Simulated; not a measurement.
# YVO4 (I4_1/amd): V_O, q = −1

Aim: the structure, spin and electronic states of V_O in YVO4 (I4_1/amd) with charge −1. The model is a cell of 24 host atoms with 1 O taken out.

Method: plane-wave PAW DFT, PBEsol; relaxation and single points of a defect supercell at fixed charge in a uniform background.

## 1. The structure

The cell holds 23 atoms: 4 Y, 4 V and 15 O. Its edges and angles: a = 7.108 Å, b = 7.108 Å, c = 6.240 Å, α = 90.0°, β = 90.0°, γ = 90.0°. It derives from YVO4 (space group I4_1/amd). Nearest the centre at fractional (0.185, 0.500, 0.575): V7 at 1.71 Å, Y2 at 2.29 Å, Y3 at 2.42 Å, O15 at 2.62 Å, O20 at 2.67 Å, O22 at 2.86 Å, O16 at 2.86 Å, O10 at 3.03 Å. The cell carries charge −1.

Known beforehand: the electronic dielectric constant, (4.01, 4.01, 4.89), and the static one, (9.78, 9.78, 15.47), from a response run on this crystal (DFPT, PBEsol) at that run's own cell.

The cell's shortest repeat is 6.2 Å.

The total moment is held at 1 μB.

## 2. Relaxation, PBEsol

Random displacements of about 0.05 Å break the site symmetry at the start, so that the relaxation can reach a distorted minimum if there is one. Forces are taken at one point at (¼, ¼, ¼). The cell holds 1 electron more than the neutral one, with a uniform background that keeps it neutral on the whole. The electron count is odd, so at least one spin is unpaired; this run locks the moment at 1 μB.

Input file qm1_M1.relax/input.yaml:

```yaml
crystal:
  lattice:
    - [7.10835793, 0.0, 0.0]
    - [0.0, 7.10835793, 0.0]
    - [0.0, 0.0, 6.23950391]
  atoms:
    - { symbol: "Y", position: [0.0, 0.0, 0.0] }
    - { symbol: "Y", position: [0.5, 0.5, 0.5] }
    - { symbol: "Y", position: [0.0, 0.5, 0.25] }
    - { symbol: "Y", position: [0.5, 0.0, 0.75] }
    - { symbol: V, position: [0.0, 0.0, 0.5] }
    - { symbol: V, position: [0.5, 0.5, 0.0] }
    - { symbol: V, position: [0.0, 0.5, 0.75] }
    - { symbol: V, position: [0.5, 0.0, 0.25] }
    - { symbol: O, position: [0.18462198, 0.5, 0.57520486] }
    - { symbol: O, position: [0.68462198, 0.0, 0.07520486] }
    - { symbol: O, position: [0.0, 0.18462198, 0.32520486] }
    - { symbol: O, position: [0.5, 0.68462198, 0.82520486] }
    - { symbol: O, position: [0.0, 0.81537802, 0.32520486] }
    - { symbol: O, position: [0.5, 0.31537802, 0.82520486] }
    - { symbol: O, position: [0.31537802, 0.0, 0.07520486] }
    - { symbol: O, position: [0.81537802, 0.5, 0.57520486] }
    - { symbol: O, position: [0.0, 0.68462198, 0.92479514] }
    - { symbol: O, position: [0.5, 0.18462198, 0.42479514] }
    - { symbol: O, position: [0.18462198, 0.0, 0.67479514] }
    - { symbol: O, position: [0.68462198, 0.5, 0.17479514] }
    - { symbol: O, position: [0.31537802, 0.5, 0.17479514] }
    - { symbol: O, position: [0.81537802, 0.0, 0.67479514] }
    - { symbol: O, position: [0.0, 0.31537802, 0.92479514] }
    - { symbol: O, position: [0.5, 0.81537802, 0.42479514] }
  supercell: [1, 1, 1]
  defects: [{ vacancy: 8 }]
total_charge: -1
basis:
  ecutwfc: 420
  xc_grid: 2
hamiltonian:
  xc: pbesol
  pseudopotentials: { kind: paw, paw: { folder: soft_1 }, xc_functional: pbe }
kpoints:
  mp_grid: { grid: [1, 1, 1], shift: [0.25, 0.25, 0.25] }
magnetization:
  spin_polarized: true
  initial_magnetization: 1
  spin_locking: { lock_magnetization: hard }
scf:
  occupations: { method: fixed }
  max_iter: 60
output:
  forces: true
  charged_corrections: { epsilon: [4.01, 4.01, 4.89], static_epsilon: [9.78, 9.78, 15.47] }
relax:
  f_tol: 0.02
  max_steps: 80
  random_displacement: { amplitude: 0.05, seed: 9415 }
checkpoint:
  write: "../qm1_M1.relax.run"
  compress: false
  write_wavefunctions: true
  write_every: 100000
```

The run is started by

```console
$ dft run input.yaml --threads 4 --pin off --max-ram 15073MiB --backend cpu --events-out ev --progress --plain --runs-dir out
```

Numbers of over 12 decimals in the logs are rounded to 6 here.

The log of the run:

```text
[... repeated set-up lines and file paths are left out, and long positions are rounded to six places ...]
Engine: dft, x86_64-unknown-linux-gnu
Pseudopotentials: kind: paw
Pseudopotential: Y, paw, valence charge 11, recommended cutoff 420 eV (normal), soft_1/Y.paw
Pseudopotential: V, paw, valence charge 13, recommended cutoff 420 eV (normal), soft_1/V.paw
Pseudopotential: O, paw, valence charge 6, recommended cutoff 420 eV (normal), soft_1/O.paw
Functional definition: PBEsol
  exchange = pbesol_x
  correlation = pbesol_c
Crystal: 23 atoms, lattice volume = 315.274 Å³
Basis set: ecut = 420 eV, 6121 PW (Γ), exchange–correlation on 96×96×90 points (8 copies of the dense FFT grid, shifted against one another)
Bands: 117, of which v1, the nominal top of the filled ones, is band 94 counted from 1 (93 counted from 0)
Symmetry: 1 space group operations
k-points: 1
Non-local potential: Y, projectors of the file, l = 0: 3, l = 1: 2, l = 2: 2, l = 3: 1
Non-local potential: V, projectors of the file, l = 0: 3, l = 1: 2, l = 2: 3, l = 3: 1
Non-local potential: O, projectors of the file, l = 0: 2, l = 1: 2, l = 2: 1
PAW form: soft (Blöchl's): semilocal exchange-correlation on the pseudo side does not see the compensation charge
PAW frozen core: Y, regenerated for the run's functional, and the local potential with it (the file was generated under x = pbe(κ = 0.804, μ = 0.219515), c = pbe(β = 0.066725))
PAW frozen core: V, regenerated for the run's functional, and the local potential with it (the file was generated under x = pbe(κ = 0.804, μ = 0.219515), c = pbe(β = 0.066725))
PAW frozen core: O, regenerated for the run's functional, and the local potential with it (the file was generated under x = pbe(κ = 0.804, μ = 0.219515), c = pbe(β = 0.066725))
PAW one-centre angular grid: Y, 590 points (default); XC on 64 Gauss nodes
PAW one-centre angular grid: V, 590 points (default); XC on 64 Gauss nodes
PAW one-centre angular grid: O, 110 points (default); XC on 64 Gauss nodes
Initial density: superposition of atomic densities (chi_scale 0.1, normalization cell, long waves kept (reshape's long-wave potential 0.13 eV rms))
Starting moments: Σ|m| = 1 μB on 23 of 23 sites
Initial wavefunctions: pseudopotential atomic-orbital guess
Functional: x = pbesol(κ = 0.804, μ = 0.123457), c = pbesol(β = 0.046)
SCF iter   1: F=—  HF=-35157.140371 eV  |F-HF|=—  |Δ(HF+E_count)|=         —  Δρ=4.59e-2 (↑4.59e-2 ↓3.05e-2)  dr2=2.52e1  dr2_m=4.80e-1  M=1.000 μB ∫|m|=1.068 μB  β_m=0.30  ethr=3.10e-3  ⟨swp⟩=3.0  Hψ=634  notcnv=0  defer=38
preconditioner: auto → Resta (q_TF=auto, 2.501 Å⁻¹)  ε∞=4.9  [insulator: Δε(μ)=0.262 eV  Ē_g=12.814 eV  n_scr=84 (ndim 8)  ℏωp=25.4 eV  f_vac=0.000  ε∞_Penn≈4.9]
spin=Collinear: Resta preconditioning applied to the charge; magnetization (m = ρ↑ − ρ↓) channel mixes plain (no charge-response kernel on spin).
SCF iter   2: F=—  HF=-35156.203987 eV  |F-HF|=—  |Δ(HF+E_count)|=   9.36e-1  Δρ=3.51e-2 (↑3.51e-2 ↓2.61e-2)  dr2=1.39e1  dr2_m=2.33e-1  M=1.000 μB ∫|m|=1.026 μB  β_m=0.27  ethr=3.10e-3  ⟨swp⟩=2.0  Hψ=444  notcnv=0  defer=36
SCF iter   3: F=—  HF=-35154.850958 eV  |F-HF|=—  |Δ(HF+E_count)|=    1.35e0  Δρ=1.83e-2 (↑1.83e-2 ↓1.63e-2)  dr2=3.58e0  dr2_m=1.15e-1  M=1.000 μB ∫|m|=1.032 μB  β_m=0.39  ethr=3.10e-3  ⟨swp⟩=2.0  Hψ=420  notcnv=0  defer=33
SCF iter   4: F=—  HF=-35154.687366 eV  |F-HF|=—  |Δ(HF+E_count)|=   1.64e-1  Δρ=2.13e-2 (↑2.13e-2 ↓1.14e-2)  dr2=4.34e0  dr2_m=1.64e-1  M=1.000 μB ∫|m|=1.075 μB  β_m=0.35  ethr=1.91e-3  ⟨swp⟩=2.5  Hψ=310  notcnv=0  defer=34
SCF iter   5: F=—  HF=-35154.506552 eV  |F-HF|=—  |Δ(HF+E_count)|=   1.81e-1  Δρ=2.88e-2 (↑2.88e-2 ↓7.05e-3)  dr2=6.04e0  dr2_m=4.30e-1  M=1.000 μB ∫|m|=1.192 μB  β_m=0.33  ethr=1.91e-3  ⟨swp⟩=2.0  Hψ=316  notcnv=0  defer=37
SCF iter   6: F=—  HF=-35154.256619 eV  |F-HF|=—  |Δ(HF+E_count)|=   2.50e-1  Δρ=8.01e-3 (↑8.01e-3 ↓3.10e-3)  dr2=4.03e-1  dr2_m=3.51e-2  M=1.000 μB ∫|m|=1.150 μB  β_m=0.33  ethr=1.91e-3  ⟨swp⟩=2.0  Hψ=247  notcnv=0  defer=32
SCF iter   7: F=—  HF=-35154.247973 eV  |F-HF|=—  |Δ(HF+E_count)|=   8.65e-3  Δρ=4.09e-3 (↑4.09e-3 ↓2.52e-3)  dr2=1.29e-1  dr2_m=8.01e-3  M=1.000 μB ∫|m|=1.156 μB  β_m=0.40  ethr=2.16e-4  ⟨swp⟩=2.0  Hψ=280  notcnv=0  defer=40
SCF iter   8: F=—  HF=-35154.261866 eV  |F-HF|=—  |Δ(HF+E_count)|=   1.39e-2  Δρ=4.04e-3 (↑4.04e-3 ↓1.76e-3)  dr2=1.26e-1  dr2_m=8.02e-3  M=1.000 μB ∫|m|=1.171 μB  β_m=0.38  ethr=6.91e-5  ⟨swp⟩=2.0  Hψ=296  notcnv=0  defer=43
SCF iter   9: F=—  HF=-35154.263343 eV  |F-HF|=—  |Δ(HF+E_count)|=   1.48e-3  Δρ=1.50e-3 (↑1.50e-3 ↓8.58e-4)  dr2=1.94e-2  dr2_m=8.71e-4  M=1.000 μB ∫|m|=1.177 μB  β_m=0.39  ethr=6.75e-5  ⟨swp⟩=2.0  Hψ=294  notcnv=0  defer=43
SCF iter  10: F=—  HF=-35154.266685 eV  |F-HF|=—  |Δ(HF+E_count)|=   3.34e-3  Δρ=6.32e-4 (↑6.32e-4 ↓4.46e-4)  dr2=3.21e-3  dr2_m=1.94e-4  M=1.000 μB ∫|m|=1.187 μB  β_m=0.44  ethr=1.04e-5  ⟨swp⟩=2.0  Hψ=300  notcnv=0  defer=43
SCF iter  11: F=—  HF=-35154.268455 eV  |F-HF|=—  |Δ(HF+E_count)|=   1.77e-3  Δρ=3.54e-4 (↑3.54e-4 ↓2.27e-4)  dr2=8.02e-4  dr2_m=6.49e-5  M=1.000 μB ∫|m|=1.191 μB  β_m=0.62  ethr=1.71e-6  ⟨swp⟩=3.0  Hψ=339  notcnv=0  defer=39
SCF iter  12: F=—  HF=-35154.269077 eV  |F-HF|=—  |Δ(HF+E_count)|=   6.23e-4  Δρ=1.41e-4 (↑1.41e-4 ↓1.15e-4)  dr2=1.81e-4  dr2_m=6.57e-6  M=1.000 μB ∫|m|=1.194 μB  β_m=0.61  ethr=4.29e-7  ⟨swp⟩=2.0  Hψ=344  notcnv=0  defer=43
SCF iter  13: F=—  HF=-35154.269124 eV  |F-HF|=—  |Δ(HF+E_count)|=   4.68e-5  Δρ=1.05e-4 (↑1.05e-4 ↓3.91e-5)  dr2=7.11e-5  dr2_m=6.64e-6  M=1.000 μB ∫|m|=1.194 μB  β_m=0.62  ethr=9.67e-8  ⟨swp⟩=2.0  Hψ=298  notcnv=0  defer=43
SCF iter  14: F=—  HF=-35154.269135 eV  |F-HF|=—  |Δ(HF+E_count)|=   1.12e-5  Δρ=7.12e-5 (↑7.12e-5 ↓5.82e-5)  dr2=6.30e-5  dr2_m=2.10e-6  M=1.000 μB ∫|m|=1.194 μB  β_m=0.49  ethr=3.80e-8  ⟨swp⟩=2.0  Hψ=354  notcnv=0  defer=43
SCF iter  15: F=—  HF=-35154.269133 eV  |F-HF|=—  |Δ(HF+E_count)|=   1.93e-6  Δρ=4.79e-5 (↑4.79e-5 ↓1.73e-5)  dr2=1.41e-5  dr2_m=1.43e-6  M=1.000 μB ∫|m|=1.194 μB  β_m=0.44  ethr=3.37e-8  ⟨swp⟩=2.0  Hψ=288  notcnv=0  defer=43
SCF iter  16: F=—  HF=-35154.269134 eV  |F-HF|=—  |Δ(HF+E_count)|=   7.80e-7  Δρ=2.13e-5 (↑2.13e-5 ↓1.29e-5)  dr2=2.63e-6  dr2_m=4.40e-7  M=1.000 μB ∫|m|=1.194 μB  β_m=0.43  ethr=5.35e-9  ⟨swp⟩=3.0  Hψ=553  notcnv=0
SCF iter  17: F=—  HF=-35154.269135 eV  |F-HF|=—  |Δ(HF+E_count)|=   7.85e-7  Δρ=2.13e-5 (↑2.13e-5 ↓1.08e-5)  dr2=2.84e-6  dr2_m=3.82e-7  M=1.000 μB ∫|m|=1.194 μB  β_m=0.37  ethr=1.41e-9  ⟨swp⟩=3.0  Hψ=432  notcnv=0
[...]
SCF iter   3: F=—  HF=-35155.188798 eV  |F-HF|=—  |Δ(HF+E_count)|=   1.69e-7  Δρ=6.51e-5 (↑6.51e-5 ↓3.57e-5)  dr2=3.21e-5  dr2_m=1.58e-6  M=1.000 μB ∫|m|=1.208 μB  β_m=0.36  ethr=9.96e-9  ⟨swp⟩=2.0  Hψ=356  notcnv=0  defer=29
SCF iter   4: F=—  HF=-35155.188797 eV  |F-HF|=—  |Δ(HF+E_count)|=   6.62e-7  Δρ=6.05e-5 (↑6.05e-5 ↓2.14e-5)  dr2=2.48e-5  dr2_m=1.84e-6  M=1.000 μB ∫|m|=1.208 μB  β_m=0.29  ethr=9.96e-9  ⟨swp⟩=2.0  Hψ=296  notcnv=0  defer=29
SCF iter   5: F=—  HF=-35155.188796 eV  |F-HF|=—  |Δ(HF+E_count)|=   7.31e-7  Δρ=1.89e-5 (↑1.89e-5 ↓1.43e-5)  dr2=3.37e-6  dr2_m=7.90e-8  M=1.000 μB ∫|m|=1.208 μB  β_m=0.25  ethr=9.96e-9  ⟨swp⟩=2.0  Hψ=208  notcnv=0  defer=29
SCF iter   6: F=—  HF=-35155.188796 eV  |F-HF|=—  |Δ(HF+E_count)|=   1.93e-7  Δρ=5.77e-6 (↑5.77e-6 ↓5.24e-6)  dr2=3.23e-7  dr2_m=9.20e-9  M=1.000 μB ∫|m|=1.208 μB  β_m=0.42  ethr=1.80e-9  ⟨swp⟩=2.0  Hψ=241  notcnv=0  defer=29
SCF iter   7: F=—  HF=-35155.188796 eV  |F-HF|=—  |Δ(HF+E_count)|=   2.24e-8  Δρ=7.85e-6 (↑7.85e-6 ↓2.88e-6)  dr2=4.42e-7  dr2_m=2.88e-8  M=1.000 μB ∫|m|=1.208 μB  β_m=0.42  ethr=1.73e-10  ⟨swp⟩=2.0  Hψ=296  notcnv=0  defer=29
iter 8 did not close the SCF: its close was put off for a magnetic moment that had not settled (scf_convergence_deferred on its scf_iter line)
SCF iter   8: F=-35155.188796 eV  HF=-35155.188796 eV  |F-HF|=1.01e-8  |Δ(HF+E_count)|=   1.84e-8  Δρ=1.68e-6 (↑1.68e-6 ↓1.21e-6)  dr2=2.17e-8  dr2_m=1.79e-9  M=1.000 μB ∫|m|=1.208 μB  β_m=0.50  ethr=5.35e-11  ⟨swp⟩=2.0  Hψ=612  notcnv=0
SCF iter   9: F=-35155.188796 eV  HF=-35155.188796 eV  |F-HF|=3.74e-9  |Δ(HF+E_count)|=   3.13e-9  Δρ=9.41e-7 (↑9.41e-7 ↓7.98e-7)  dr2=6.99e-9  dr2_m=6.83e-10  M=1.000 μB ∫|m|=1.208 μB  ethr=1.16e-11  ⟨swp⟩=1.0  Hψ=539  notcnv=0
SCF 8 converged in 9 iterations: F = -35155.188796 eV  dr2 = 6.99e-9
relax step   8: F+E_penalty+E_count = -35155.18879604 eV  Δ(F+E_penalty+E_count) = -2.431e-5 eV  max|allowed force component| = 9.642e-3 eV/Å  Δτ_max = 0.0014 Å  (9 SCF iters, accepted)
NSCF: frozen V_eff on 1 k-points
the band table was solved once a step of the walk had ended and its energy, with any forces and stress, was formed, with the checks that follow a solve (1111 applications of the Hamiltonian). They found nothing against the state; [...]
SCF converged after 9 iterations
Stability checked in part: among states of this total moment the steps that led to this state did not find it unstable. No probe was made; neither looks for a lower state of another moment (fixed_total_moment; see scf.lower_state_search)
Magnetization: 1.0000 μB (94.0000 up, 93.0000 down)
Absolute magnetization: 1.2115 μB (∫|ρ↑−ρ↓|, with the PAW one-centre terms)
Spin contamination: 0.0067 ħ² per cell (⟨S²⟩ above its minimum at these occupations)
Per-site moments (μB) at R_I (Å): [(0.0073956, 0.936320), (0.00628485, 0.938499230848), (0.00535318, 0.934905), [... 20 left out ...]
Free energy (F): -35155.188796 eV
Harris-Foulkes:  -35155.188796 eV  (|F-HF|=3.74e-9)
Internal energy: -35155.188796 eV  (E = F + TS)
E sigma→0 (E₀):  -35155.188796 eV
Fermi energy:    9.462482 (↑ 9.462482, ↓ 8.676261) eV
--- Per-component energies (eV) ---
  E_band       = -1687.152203
  E_kinetic    = 4978.594149
  E_local      = -14731.126059  (includes V_loc(G=0)·N_el)
  E_nonlocal   = 1226.006709
  E_hartree    = 5628.740255
  E_xc         = -2236.281582
  E_vxc        = -2773.382758  (∫ρ·V_xc dr)
  E_paw        = -17799.110674  (= ΣΔE_a)
  E_vpaw       = -1644.744423  (= ΣTr[D̂ρ^β])
  E_aug_tail   = 0.016396  (compensation charges beyond the density's cutoff)
  E_ewald      = -12223.751119
  E_core_change = 1.723129  (= ΣΔE_core)
  E_smearing   = -0.000000  (= −TS)
  E_closure    = 0.000000  (closes the sum)
  E_deformation_potential = -16.154102  (in the stress; not in F)
  Σ components = -35155.188796   (vs F -35155.188796, Δ=0.00e0)
--- Forces (eV/Å), atoms counted from 1 ---
  atom   1  Y     -0.00153934    -0.00098926     0.00324185
  atom   2  Y      0.00365626    -0.00000425    -0.00383868
  atom   3  Y     -0.00288067    -0.00007660     0.00725704
  atom   4  Y     -0.00088049    -0.00002526     0.00246024
  atom   5  V      0.00062310     0.00009037    -0.00355892
  atom   6  V     -0.00662695    -0.00185177     0.00472138
  atom   7  V      0.00460681     0.00128624    -0.00964132
  atom   8  V     -0.00155908     0.00149342    -0.00472039
  atom   9  O      0.00007301     0.00010468     0.00035443
  atom  10  O     -0.00063702    -0.00052655     0.00132126
  atom  11  O      0.00090321    -0.00139220    -0.00014539
  atom  12  O      0.00120401     0.00002366     0.00040600
  atom  13  O      0.00105371     0.00186305     0.00100763
  atom  14  O      0.00134983     0.00017728     0.00076525
  atom  15  O     -0.00136091    -0.00011100    -0.00159955
  atom  16  O     -0.00034111    -0.00142064    -0.00070241
  atom  17  O      0.00010794    -0.00004990    -0.00155798
  atom  18  O     -0.00159079    -0.00060890    -0.00079697
  atom  19  O      0.00376939    -0.00013912     0.00451647
  atom  20  O      0.00015660     0.00065284    -0.00077314
  atom  21  O      0.00132416     0.00056117     0.00165613
  atom  22  O     -0.00065094     0.00096498    -0.00055328
  atom  23  O     -0.00073611    -0.00001815     0.00018952
  max |Σ_I F_I| component: 2.46e-5 eV/Å
--- Charged-cell corrections in eV (Makov–Payne, q = -1.000 e, ε = [9.780, 9.780, 15.470]) ---
  F (periodic)     = -35155.188796  (uncorrected; the corrections below are reported, never added to it)
  E_corr1          = +0.251641  (monopole, q²α_M/2ε̄L, of the cell on which ε is isotropic)
  F Makov-Payne    = -35154.937155  (F + E_corr1; no measured alignment; for a localised charge, not one spread in a band: unchecked)
  no potential alignment in this run, which stands beside a crystal: run the host's input off dft write-host-input, and read the two finished runs by dft place-levels (neither reads a slab, a wire or a sheet, whose cell leaves a vacuum)
--- Band table (eV) ---
  k-point 0 ↑: bands = ["-56.9583", "-56.9278", "-56.9134", "-56.1735", [... 109 left out ...] "12.9601", "13.1366", "13.2992", "13.3633"]
  k-point 0 ↓: bands = ["-56.7188", "-56.6383", "-56.5674", "-56.0909", [... 109 left out ...] "13.0095", "13.1680", "13.3434", "13.4136"]
--- Relaxed structure (8 steps of the walk, 8 accepted, 0 SCFs on fresh bases) ---
  F+E_penalty+E_count = -35155.18879604 eV   max|allowed force component| = 9.642e-3 eV/Å
  atoms:
    - { symbol: Y, position: [0.002828, 0.000148, -0.000810] }
    - { symbol: Y, position: [0.503979, 0.499058, 0.500943] }
    - { symbol: Y, position: [-0.008732, 0.500261, 0.235924] }
    - { symbol: Y, position: [0.500679, -0.001849, 0.750854] }
    - { symbol: V, position: [0.001015, 0.000884, 0.498084] }
    - { symbol: V, position: [0.485438, 0.498963, 0.003082] }
    - { symbol: V, position: [-0.016704, 0.500054, 0.754605] }
    - { symbol: V, position: [0.502419, -0.001414, 0.251125] }
    - { symbol: O, position: [0.687626, -0.001754, 0.073185] }
    - { symbol: O, position: [0.000329, 0.187178, 0.321436] }
    - { symbol: O, position: [0.490290, 0.683374, 0.823488] }
    - { symbol: O, position: [0.004011, 0.814469, 0.321454] }
    - { symbol: O, position: [0.487848, 0.315193, 0.822842] }
    - { symbol: O, position: [0.317215, -0.001310, 0.073502] }
    - { symbol: O, position: [0.820712, 0.500873, 0.553398] }
    - { symbol: O, position: [0.013530, 0.688911, 0.918756] }
    - { symbol: O, position: [0.502403, 0.184126, 0.428936] }
    - { symbol: O, position: [0.186497, 0.001386, 0.673463] }
    - { symbol: O, position: [0.675869, 0.500583, 0.175717] }
    - { symbol: O, position: [0.308784, 0.498908, 0.202876] }
    - { symbol: O, position: [0.815655, 0.000155, 0.674916] }
    - { symbol: O, position: [0.011945, 0.311807, 0.919051] }
    - { symbol: O, position: [0.501644, 0.813159, 0.428693] }
```

The job ended after 23 s (4 threads of Intel Xeon Platinum 8488C (Sapphire Rapids), shared host; peak memory 0.79 GiB; 85 s of CPU time).

Step by step:

| step | energy less that of the first step (eV) | largest force component (eV/Å) |
| --- | --- | --- |
| 1 | 0.0000 | 3.3143 |
| 2 | -0.6626 | 1.1872 |
| 3 | -0.8694 | 0.5702 |
| 4 | -0.9110 | 0.1778 |
| 5 | -0.9183 | 0.0816 |
| 6 | -0.9192 | 0.0292 |
| 7 | -0.9196 | 0.0203 |
| 8 | -0.9197 | 0.0096 |

The atoms that moved most (Å, from the sites as typed, ahead of the random displacement, the mean shift of all atoms taken out):

| atom | dx | dy | dz | length |
| --- | --- | --- | --- | --- |
| O20 | -0.041 | -0.006 | 0.180 | 0.185 |
| O15 | 0.044 | 0.008 | -0.131 | 0.138 |
| V7 | -0.113 | 0.002 | 0.034 | 0.118 |
| O16 | 0.102 | 0.033 | -0.032 | 0.112 |
| V6 | -0.097 | -0.005 | 0.024 | 0.100 |
| Y3 | -0.056 | 0.004 | -0.083 | 0.100 |
| O22 | 0.091 | -0.023 | -0.031 | 0.099 |
| O13 | -0.080 | 0.001 | -0.010 | 0.081 |

Final coordinates:

```xyz
23
Lattice="7.1084 0.0000 0.0000 0.0000 7.1084 0.0000 0.0000 0.0000 6.2395" Properties=species:S:1:pos:R:3 pbc="T T T"
Y     0.0201    0.0011   -0.0051
Y     3.5825    3.5475    3.1256
Y    -0.0621    3.5560    1.4720
Y     3.5590   -0.0131    4.6850
V     0.0072    0.0063    3.1078
V     3.4507    3.5468    0.0192
V    -0.1187    3.5546    4.7084
V     3.5714   -0.0100    1.5669
O     4.8879   -0.0125    0.4566
O     0.0023    1.3305    2.0056
O     3.4852    4.8577    5.1382
O     0.0285    5.7895    2.0057
O     3.4678    2.2405    5.1341
O     2.2549   -0.0093    0.4586
O     5.8339    3.5604    3.4529
O     0.0962    4.8970    5.7326
O     3.5713    1.3088    2.6764
O     1.3257    0.0099    4.2021
O     4.8043    3.5583    1.0964
O     2.1949    3.5464    1.2658
O     5.7980    0.0011    4.2111
O     0.0849    2.2164    5.7344
O     3.5659    5.7802    2.6748
```

The largest force component ends at 0.0096 eV/Å, within the tolerance of 0.02 eV/Å. The energy fell by 0.92 eV, counted from the randomly displaced start.

Neighbours of the ideal centre at the end:

| atom | distance (Å) |
| --- | --- |
| V7 | 1.817 |
| Y2 | 2.317 |
| O20 | 2.485 |
| Y3 | 2.524 |
| O15 | 2.590 |
| O16 | 2.807 |
| O22 | 2.811 |
| O13 | 2.960 |
| O11 | 2.970 |

(Continued in part 2 of 2.)

[Logs are printed without paths, hosts, clocks, repeated set-up lines and the standing remarks that a program may print on its own settings, such as how far it seeks lower states.]

[Hosts, paths, dates, database ids (printed as entryN), source tags and the programs' standing remarks are cut or masked in the printed files.]

[A defect's name tells the site on which it was built; relaxed atoms can leave that site.]

[For some hosts the program warned that the k-mesh of the response run may be too coarse for force constants and the static dielectric constant; such warnings are not shown here.]
